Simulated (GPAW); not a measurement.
# Bands by layer and vacuum level of monolayer T-CdI2, part 3 of 4

Wanted: the bands by layer, the work function or ionisation potential, and valence spectra of monolayer T-CdI2. Spin–orbit coupling is left out of the bands unless a step names it.

GPAW 26.7.0; DFT, PBEsol, PAW datasets of GPAW, plane waves, scalar-relativistic.

So far, gap on the k-mesh (eV): step 2 (the crystal that the slab is cut from) 2.33.

**4. Bands by layer**

The main run: bands along the zone's path, the DOS and the planar potential.

Input file run.py:

```python
import json
import numpy as np
from ase import Atoms
from ase.parallel import paropen
from gpaw import GPAW, PW, FermiDirac, Mixer, MixerDif, setup_paths

setup_paths.insert(0, '.')
atoms = Atoms(['I', 'Cd', 'I'],
              cell=[[4.244, 0.0, 0.0], [-2.122, 3.675412, 0.0], [0.0, 0.0, 18.418526]],
              scaled_positions=[[0.333333, 0.666667, 0.591735], [-0.0, -0.0, 0.5], [0.666667, 0.333333, 0.408265]],
              pbc=(True, True, True))
params = dict(mode=PW(420),
              xc='PBEsol',
              kpts={'size': (6, 6, 1), 'gamma': True},
              occupations=FermiDirac(0.02),
              nbands=-8,
              maxiter=200,
              txt='gs.txt',
              mixer=Mixer(0.05, 8, 80))
atoms.calc = calc = GPAW(**params)
atoms.get_potential_energy()
ef = calc.get_fermi_level()
nk, ns = len(calc.get_ibz_k_points()), calc.get_number_of_spins()
out = dict(free=atoms.get_potential_energy(force_consistent=True), ef=ef, nel=calc.get_number_of_electrons(), cell=atoms.cell[:], frac=atoms.get_scaled_positions(wrap=False),
           eig=[[calc.get_eigenvalues(k, s) for k in range(nk)] for s in range(ns)], forces=atoms.get_forces(apply_constraint=False))
out['v'] = calc.get_electrostatic_potential().mean(axis=(0, 1))
out['site_potential'] = calc.get_atomic_electrostatic_potentials()
dos = calc.dos(shift_fermi_level=False)
e = ef + np.arange(-30, 12, 0.05)
out['e'], out['dos'] = e - ef, dos.raw_dos(e, width=0.12)
kpts = [[0.333333, 0.333333, 0.0], [0.316667, 0.316667, 0.0], [0.3, 0.3, 0.0], [0.283333, 0.283333, 0.0], ..., [0.35, 0.3, 0.0]]  # list cut here
bands = calc.fixed_density(kpts=kpts, symmetry='off', txt='bands.txt', convergence={'bands': -2})
out['band_e'] = [[bands.get_eigenvalues(k, s) for k in range(len(kpts))] for s in range(ns)]
bands.write('bands.gpw', mode='all')
with paropen('out.json', 'w') as f:
    json.dump(out, f, default=lambda a: a.tolist())
```

Run with:

```sh
$ gpaw-setup -f PBEsol I > setup.log
$ gpaw-setup -f PBEsol Cd > setup.log
$ OMP_NUM_THREADS=1 mpirun -n 4 gpaw python run.py > run.log
```

Numbers of over 12 decimals in the logs are rounded to 6 here.

The log of the run:

```text
__  _  _
 | _ |_)|_||  |
 |__||  | ||/\| - 26.7.0

units:  Angstrom and eV
cores:  4
OpenMP: True

Versions:

Paths:

Git-hashes:

OMP_NUM_THREADS: 1

Environment variables:
  GPAW_CPUPY:          False
  GPAW_DEBUG:          False
  GPAW_MPI_BACKEND:    cgpaw
  GPAW_MPI_OPTIONS:    None
  GPAW_NO_C_EXTENSION: False
  GPAW_NO_GPU_MPI:     False
  GPAW_TRACE:          False
  GPAW_USE_GPUS:       False

Input parameters:
  mode=PW(ecut=420.0),
  kpts=MonkhorstPack(size=(6, 6, 1), gamma=True),
  maxiter=200,
  mixer=Pulay(name='pulay', nmaxold=8, beta=0.05, weight=80, sigma=0.015, g_ss=None),
  nbands=-8,
  occupations=Occupations(name='fermi-dirac', width=0.02, fixmagmom=False),
  xc=XC(name='PBEsol')

Diagonalizing LCAO Hamiltonian
Converting LCAO to pw mode

         I

       Cd

             I

Atoms  # Å, Bohr magnetons
|   | symbol |         x |        y |         z |    initial magnetic moments |
|---|--------|-----------|----------|-----------|-----------------------------|
| 0 |      I | -0.000002 | 2.450276 | 10.898886 | ( 0.0000,  0.0000,  0.0000) |
| 1 |     Cd |  0.000000 | 0.000000 |  9.209263 | ( 0.0000,  0.0000,  0.0000) |
| 2 |      I |  2.122002 | 1.225136 |  7.519640 | ( 0.0000,  0.0000,  0.0000) |

Unit cell  # Å
| periodic |         x |        y |         z |   lengths |     angles |
|----------|-----------|----------|-----------|-----------|------------|
|      yes |  4.244000 | 0.000000 |  0.000000 |  4.244000 |  90.000000 |
|      yes | -2.122000 | 3.675412 |  0.000000 |  4.244000 |  90.000000 |
|      yes |  0.000000 | 0.000000 | 18.418526 | 18.418526 | 119.999999 |

Number of symmetries: 2
Symmetry operations  # r_c * U_cc + t_c -> r_c
|   | kind |            matrix            |
|---|------|------------------------------|
| 0 |  E   |  1, 0, 0,  0, 1, 0,  0, 0, 1 |
| 1 |  i   | -1, 0, 0,  0,-1, 0,  0, 0,-1 |

BZ-sampling:
  Number of BZ points: 36
  Number of IBZ points: 20

  Monkhorst-Pack size: [6, 6, 1]
  Monkhorst-Pack shift: [0.083333, 0.083333, 0.0]

K-points  # in reciprocal-cell coordinates
|     |                                coordinates |     weight |
|-----|--------------------------------------------|------------|
|   0 | (  0.00000000,   0.00000000,   0.00000000) | 0.02777778 |
|   1 | (  0.00000000,   0.16666667,   0.00000000) | 0.05555556 |
|   2 | (  0.00000000,   0.33333333,   0.00000000) | 0.05555556 |
|   3 | (  0.00000000,   0.50000000,   0.00000000) | 0.02777778 |
|   4 | (  0.16666667,  -0.33333333,   0.00000000) | 0.05555556 |
|   5 | (  0.16666667,  -0.16666667,   0.00000000) | 0.05555556 |
|   6 | (  0.16666667,   0.00000000,   0.00000000) | 0.05555556 |
|   7 | (  0.16666667,   0.16666667,   0.00000000) | 0.05555556 |
|   8 | (  0.16666667,   0.33333333,   0.00000000) | 0.05555556 |
|   9 | (  0.16666667,   0.50000000,   0.00000000) | 0.05555556 |
| ... |                                            |            |
|  19 | (  0.50000000,   0.50000000,   0.00000000) | 0.02777778 |

Plane wave coefficients: 5649
Cutoff: 420.0 eV

Spin-components: 1 (collinear spins)
Bands:           21
Projectors:      16
Spin-degeneracy: 2
Datatype:        complex128

  Storage: CPU
  Wave functions: 37_383_360 bytes (9_345_840 per core)
  Projectors: 40_943_680 bytes (10_235_920 per core)

Parallelization:
  kpt:    4
  domain: 1
  band:   1

Density:
  Valence electrons: 26.0
  Components: 1
  Grid points: [21 21 90]
  Charge: 0.0  # |e|

Potential:
  Grid points: [21 21 90]

species:
  I:
    name:    Iodine
    Z:       53.0
    valence: 7
    core:    46
    charge:  0.0  # [|e|]
    compensation charges:
      type: gauss
      rc: 0.37  # [Å]
      lmax: 2
    cutoffs:
      filter: 2.06  # [Å]
      core: 2.90  # [Å]
    projectors
    | kind |    occ | energy [eV] | rcut [Å] |
    |------|--------|-------------|----------|
    |   5s |  2.000 |     -17.423 |    1.164 |
    |   5p |  5.000 |      -7.100 |    1.164 |
    |    s |        |       9.788 |    1.164 |
    |    p |        |      20.112 |    1.164 |
    |    d |        |       0.000 |    1.164 |

    Using partial waves for I as LCAO basis

  Cd:
    name:    Cadmium
    Z:       48.0
    valence: 12
    core:    36
    charge:  0.0  # [|e|]
    compensation charges:
      type: gauss
      rc: 0.38  # [Å]
      lmax: 2
    cutoffs:
      filter: 2.12  # [Å]
      core: 2.62  # [Å]
    projectors
    | kind |    occ | energy [eV] | rcut [Å] |
    |------|--------|-------------|----------|
    |   5s |  2.000 |      -5.696 |    1.191 |
    |   5p |  0.000 |      -1.145 |    1.228 |
    |   4d | 10.000 |     -11.735 |    1.164 |
    |    s |        |      21.516 |    1.191 |
    |    p |        |      26.066 |    1.228 |
    |    d |        |      15.476 |    1.164 |

    Using partial waves for Cd as LCAO basis

Reference energy: -539022.310916  # eV

eigensolver:
  PPCG
  Converge bands: occupied
  niter=2

density mixing:
  Pulay-Mixer
  Linear mixing parameters: 0.05
  Old densities: 8
  Fourier metric: weight=80, sigma=0.015

occupation numbers:
  Fermi-Dirac:
    width: 0.0200  # eV

poisson solver:
  ecut: 3360.0  # eV

xc functional:
  name: PBEsol with 2 nearest neighbor stencil

Initialization done in: 1.709 s

convergence criteria:
- Maximum [total energy] change in last 3 cyles: 0.0005 eV / valence electron
- Maximum integral of absolute [dens]ity change: 0.0001 electrons / valence electron
- Maximum integral of absolute [eigenst]ate change: 4e-08 eV^2 / valence electron
maximum number of iterations: 200

SCF iterations
|iter     |     time |      energy | eigst |  dens |
|---------|----------|-------------|-------|-------|
|iter:   1|       0s |   -6.748325 | -0.87 |       |
|iter:   2|       0s |   -6.674366 | -2.60 | -1.35 |
|iter:   3|       1s |   -6.459399 | -1.83 | -1.39 |
|iter:   4|       2s |   -6.443330 | -3.54 | -1.57 |
|iter:   5|       2s |   -6.433606 | -3.38 | -1.70 |
|iter:   6|       3s |   -6.431042c| -4.14 | -2.09 |
|iter:   7|       4s |   -6.430973c| -5.15 | -2.71 |
|iter:   8|       4s |   -6.430902c| -5.18 | -2.83 |
|iter:   9|       5s |   -6.430901c| -6.19 | -3.36 |
|iter:  10|       6s |   -6.430899c| -6.68 | -3.54 |
|iter:  11|       6s |   -6.430899c| -7.61c| -4.20c|

Converged in 11 steps
SCF loop duration: 7.276 s (0.661 s/step)
Energy contributions relative to reference atoms: (reference = -539022.310916)

Energy contributions:
  Kinetic:          20.331476
  Coulomb:         -18.333716
  Zero:              0.111863
  External:          0.000000
  Xc:               -8.540522
  Entropy:          -0.000000
  Spinorbit:         0.000000
  ----------------------------
  Free energy:      -6.430899
  Extrapolated:     -6.430899

dipole moment: (-6.963506, -12.061148, 0.000119)  # |e|*Ang

Fermi level: -1.115
Eigenvalues  # (at kpt = [0.000, 0.000, 0.000])
| band index |      eig [eV] | occ [0-2] |
|------------|---------------|-----------|
|          0 |       -14.975 |     2.000 |
|        ... |               |           |
|          5 |       -10.190 |     2.000 |
|          6 |       -10.190 |     2.000 |
|          7 |        -6.278 |     2.000 |
|          8 |        -3.787 |     2.000 |
|          9 |        -3.284 |     2.000 |
|         10 |        -3.284 |     2.000 |
|         11 |        -2.965 |     2.000 |
|         12 |        -2.965 |     2.000 |
|         13 |        -0.051 |     0.000 |
|         14 |         1.436 |     0.000 |
|         15 |         3.013 |     0.000 |
|         16 |         3.109 |     0.000 |
|         17 |         3.273 |     0.000 |
|         18 |         3.273 |     0.000 |
|         19 |         4.105 |     0.000 |
|         20 |         5.260 |     0.000 |

Gap: 2.494 eV
Transition (v -> c):
  (s=0, k=0, n=12, [0.00, 0.00, 0.00]) -> (s=0, k=16, n=13, [0.50, 0.00, 0.00])
Direct/indirect transitions are different
Direct gap: 2.681 eV
Transition at: (s=0, k=16, n=12, [0.50, 0.00, 0.00])

Forces  # eV/Ang
|        x |        y |        z |
|----------|----------|----------|
|  0.00001 | -0.00000 |  0.01402 |  # I    0
|  0.00000 |  0.00000 |  0.00000 |  # Cd   1
| -0.00001 |  0.00000 | -0.01402 |  # I    2

Force computation time: 0.077  # s
```

The job ended after 29 s (4 MPI ranks of Intel Xeon Platinum 8488C (Sapphire Rapids), shared host).

This step gave:

| Property | Result |
| --- | --- |
| Fermi energy | -1.115 eV |

A(k,E), total over k along the path and E. Zero: valence-band maximum.

Ten even steps from '0' (0.02 eV⁻¹) to '9' (4.64 eV⁻¹), each cell a mean:
```
544344444479997554333334323555
001112345432122321111110122000
000000001220002322222222200000
000000000012221000000000000000
000000011000000000000000000000
222222222221112222210000001222
000000000001220000012221222100
000000000000000000000011100000
000000000000000000000000000000
000000000000000000000000000000
000000000001110000000000000000
011122224567876433333333321110
554444565687668875433333344555
011233225421112344544333211110
123323441000000012222333454321
754443100000000000221000001357
111110000000000000012222222221
111122222222222222221111111111
222110000000000000001222222222
000000000000000000000000000000
000000000000000000000000000000
000000000000000000000000000000
```
Columns: k along the path (Å⁻¹) from 0 to 2.34; rows upwards: E (eV) from -5.85 to 6.32.

A(k,E), top over k along the path and E. Zero: valence-band maximum.

Ten even steps from '0' (0.01 eV⁻¹) to '9' (1.56 eV⁻¹), each cell a mean:
```
333334433456765444322334323443
000111244321112221111100121000
000000001220001222222222200000
000000000012221000000000000000
000000000000000000000000000000
222221111111011211100000000112
000000000001110000011111111000
000000000000000000000001000000
000000000000000000000000000000
000000000000000000000000000000
000000000001111000000000000000
111122234578997543333433321111
554445666787678985433333345555
011233235421112345544333211110
223323441000000012222333444322
654443100000000000221000001356
111110000000000000002222222211
001111222111111122211111100000
111110000000000000001122221111
000000000000000000000000000000
000000000000000000000000000000
000000000000000000000000000000
```
Columns: k along the path (Å⁻¹) from 0 to 2.34; rows upwards: E (eV) from -5.85 to 6.32.

A(k,E), middle over k along the path and E. Zero: valence-band maximum.

Ten even steps from '0' (0.00 eV⁻¹) to '9' (0.85 eV⁻¹), each cell a mean:
```
886555532359996333222233325888
011222345431112311111000122110
000000001110001222222222100000
000000000001111000000000000000
000000111000000010000000000000
434444333321112333320000001334
111000000002221000134332343111
000000000000000000000112100000
000000000000000000000000000000
000000000000000000000000000000
000000000000000000000000000000
000000001111211000000000000000
222111122232223332211111111222
000111112210001111222222110000
011122320000000011111222333210
444332100000000000121000001244
111100000000000000001211122211
111223333333333333332111111111
332211000000000000012233333333
000000000000000000000000000000
000000000000000000000000000000
000000000000000000000000000000
```
Columns: k along the path (Å⁻¹) from 0 to 2.34; rows upwards: E (eV) from -5.85 to 6.32.

Peaks of A(k,E) at the labelled points: for each region the eleven nearest the zero at most, each over 6 % of that point's highest, and the highest may be left out; weight and spread sum the levels within three half widths or 0.3 eV, so near peaks share levels. Peaks of the spectral function, the first 40 of 61 rows:

| point | weight on | E (eV) | A (1/eV) | weight near the peak | rms spread of levels (eV) |
| --- | --- | --- | --- | --- | --- |
| K | total | -3.77 | 2.19 | 1 | 0 |
| K | total | -2.39 | 4.683 | 3 | 0.151 |
| K | total | -2.09 | 2.993 | 3 | 0.151 |
| K | total | -0.57 | 4.304 | 2 | 0 |
| K | total | 3.21 | 2.144 | 1 | 0 |
| K | total | 6.19 | 4.267 | 2 | 0 |
| K | top | -3.77 | 0.531 | 0.239 | 0 |
| K | top | -2.39 | 1.475 | 1.005 | 0.156 |
| K | top | -2.09 | 1.089 | 1.005 | 0.156 |
| K | top | -0.57 | 1.487 | 0.692 | 0 |
| K | top | 3.21 | 0.58 | 0.27 | 0 |
| K | top | 6.19 | 1.102 | 0.516 | 0 |
| K | middle | -3.77 | 0.536 | 0.249 | 0 |
| K | middle | -2.39 | 0.737 | 0.366 | 0.086 |
| K | middle | -0.57 | 0.413 | 0.191 | 0 |
| K | middle | 3.21 | 0.62 | 0.29 | 0 |
| K | middle | 6.19 | 1.33 | 0.626 | 0 |
| Γ | total | -3.31 | 2.152 | 1 | 0 |
| Γ | total | -0.81 | 2.627 | 1 | 0 |
| Γ | total | -0.31 | 5.219 | 4 | 0.159 |
| Γ | total | -0.01 | 5.123 | 4 | 0.159 |
| Γ | total | 2.91 | 2.185 | 1 | 0 |
| Γ | total | 4.41 | 2.212 | 1 | 0 |
| Γ | total | 6.21 | 5.923 | 4 | 0.111 |
| Γ | top | -3.31 | 0.56 | 0.259 | 0 |
| Γ | top | -0.81 | 0.856 | 0.312 | 0 |
| Γ | top | -0.31 | 1.993 | 1.56 | 0.159 |
| Γ | top | -0.01 | 2.016 | 1.56 | 0.159 |
| Γ | top | 2.91 | 0.558 | 0.253 | 0 |
| Γ | top | 4.41 | 0.672 | 0.306 | 0 |
| Γ | top | 6.09 | 1.452 | 0.946 | 0.105 |
| Γ | middle | -3.31 | 0.56 | 0.263 | 0 |
| Γ | middle | -0.81 | 0.246 | 0.104 | 0 |
| Γ | middle | -0.31 | 0.264 | 0.183 | 0.159 |
| Γ | middle | -0.01 | 0.229 | 0.183 | 0.159 |
| Γ | middle | 2.91 | 0.452 | 0.21 | 0 |
| Γ | middle | 4.41 | 0.249 | 0.11 | 0 |
| Γ | middle | 6.23 | 1.503 | 0.746 | 0.058 |
| M | total | -3.89 | 2.202 | 1 | 0 |
| M | total | -2.95 | 2.228 | 1 | 0 |

From the valence-band maximum. Planar mean, electrostatic potential against z:

| z (Å) | planar mean, electrostatic potential (eV) |
| --- | --- |
| 0.0 | 6.34 |
| 0.5 | 6.34 |
| 1.0 | 6.34 |
| 1.5 | 6.34 |
| 2.0 | 6.34 |
| 2.5 | 6.34 |
| 3.0 | 6.34 |
| 3.5 | 6.34 |
| 4.0 | 6.34 |
| 4.5 | 6.34 |
| 5.0 | 6.31 |
| 5.5 | 6.21 |
| 6.0 | 5.77 |
| 6.5 | 3.84 |
| 7.0 | -3.14 |
| 7.5 | -12.3 |
| 8.0 | -5.26 |
| 8.5 | -1.11 |
| 9.0 | -6.64 |
| 9.5 | -5.59 |
| 10.0 | -1.01 |
| 10.5 | -6.89 |
| 11.0 | -11.7 |
| 11.5 | -1.46 |
| 12.0 | 4.37 |
| 12.5 | 5.90 |
| 13.0 | 6.24 |
| 13.5 | 6.32 |
| 14.0 | 6.34 |
| 14.5 | 6.34 |
| 15.0 | 6.34 |
| 15.5 | 6.34 |
| 16.0 | 6.34 |
| 16.5 | 6.34 |
| 17.0 | 6.34 |
| 17.5 | 6.34 |
| 18.0 | 6.34 |

The DOS has structure finer than the step of the table below, so its rows give means over 0.5 eV, whole bins alone (the curve runs from -13.2 to 6.75 eV). Peaks (eV: height): -11.35: 11.8, -7.25: 30.9, -1.45: 5.30, -0.65: 9.08, 3.05: 3.71, 5.85: 7.34, 6.25: 8.56.

Table of DOS by E, zero at the valence-band maximum; means over each step:

| E (eV) | DOS (states/eV/cell) |
| --- | --- |
| -12.5 | 5.0e-4 |
| -12.0 | 0.880 |
| -11.5 | 6.61 |
| -11.0 | 0.513 |
| -10.5 | 0 |
| -10.0 | 0 |
| -9.5 | 0 |
| -9.0 | 0 |
| -8.5 | 0 |
| -8.0 | 3.0e-4 |
| -7.5 | 10.4 |
| -7.0 | 9.65 |
| -6.5 | 2.0e-4 |
| -6.0 | 0 |
| -5.5 | 0 |
| -5.0 | 0 |
| -4.5 | 0 |
| -4.0 | 1.24 |
| -3.5 | 2.55 |
| -3.0 | 0.858 |
| -2.5 | 2.09 |
| -2.0 | 2.52 |
| -1.5 | 3.68 |
| -1.0 | 2.18 |
| -0.5 | 6.74 |
| 0.0 | 2.13 |
| 0.5 | 0.00210 |
| 1.0 | 0 |
| 1.5 | 0 |
| 2.0 | 0.00130 |
| 2.5 | 0.365 |
| 3.0 | 2.25 |
| 3.5 | 1.38 |
| 4.0 | 0.00630 |
| 4.5 | 0.105 |
| 5.0 | 1.52 |
| 5.5 | 0.888 |
| 6.0 | 4.77 |
| 6.5 | 4.20 |

Electrostatic potential energy averaged over the atom's compensation charge by atom:

| atom | electrostatic potential energy averaged over the atom's compensation charge (eV) |
| --- | --- |
| I1 | -142 |
| Cd2 | -97 |
| I3 | -142 |

States with weight above 0.08 nearest the zero at K of the zone, within the window kept, -3.9 to 6.4 eV (levels that the program groups as degenerate share a row):

| E (eV) | weight, total | weight, top | weight, middle |
| --- | --- | --- | --- |
| -3.78 | 1.00 | 0.24 | 0.25 |
| -2.39 | 2.00 | 0.62 | 0.34 |
| -2.07 | 1.00 | 0.39 | 0.03 |
| -0.57 | 2.00 | 0.69 | 0.19 |
| 3.20 | 1.00 | 0.27 | 0.29 |
| 6.20 | 2.00 | 0.52 | 0.63 |

States with weight above 0.08 nearest the zero at Γ of the zone, within the window kept, -3.9 to 6.4 eV (levels that the program groups as degenerate share a row):

| E (eV) | weight, total | weight, top | weight, middle |
| --- | --- | --- | --- |
| -3.31 | 1.00 | 0.26 | 0.26 |
| -0.82 | 1.00 | 0.31 | 0.10 |
| -0.32 | 2.00 | 0.76 | 0.10 |
| 0.00 | 2.00 | 0.80 | 0.08 |
| 2.91 | 1.00 | 0.25 | 0.21 |
| 4.40 | 1.00 | 0.31 | 0.11 |
| 5.98 | 1.00 | 0.23 | 0.03 |
| 6.08 | 1.00 | 0.35 | 0.03 |
| 6.24 | 2.00 | 0.37 | 0.69 |

States with weight above 0.08 nearest the zero at M of the zone, within the window kept, -3.9 to 6.4 eV (levels that the program groups as degenerate share a row):

| E (eV) | weight, total | weight, top | weight, middle |
| --- | --- | --- | --- |
| -3.89 | 1.00 | 0.26 | 0.23 |
| -2.96 | 1.00 | 0.33 | 0.12 |
| -1.53 | 1.00 | 0.31 | 0.16 |
| -1.41 | 1.00 | 0.34 | 0.11 |
| -0.43 | 1.00 | 0.32 | 0.12 |
| -0.19 | 1.00 | 0.42 | 0.02 |
| 2.49 | 1.00 | 0.25 | 0.29 |
| 5.06 | 1.00 | 0.31 | 0.14 |
| 6.30 | 1.00 | 0.33 | 0.16 |
| 6.35 | 1.00 | 0.34 | 0.15 |

The largest force component on a free atom is 0.014 eV/Å, so the atoms are at rest for these settings too.

(Part 3 of 4 ends here.)

[Logs are printed without paths, hosts, clocks, repeated set-up lines and the standing remarks that a program may print on its own settings, such as how far it seeks lower states.]

[Hosts, paths, dates, database ids (printed as entryN), source tags and the programs' standing remarks are cut or masked in the printed files.]

[Maps of the electrostatic potential energy from the unnamed code leave out the sawtooth potential of an applied field or a dipole correction, so their vacuum need not be flat; work functions include it.]
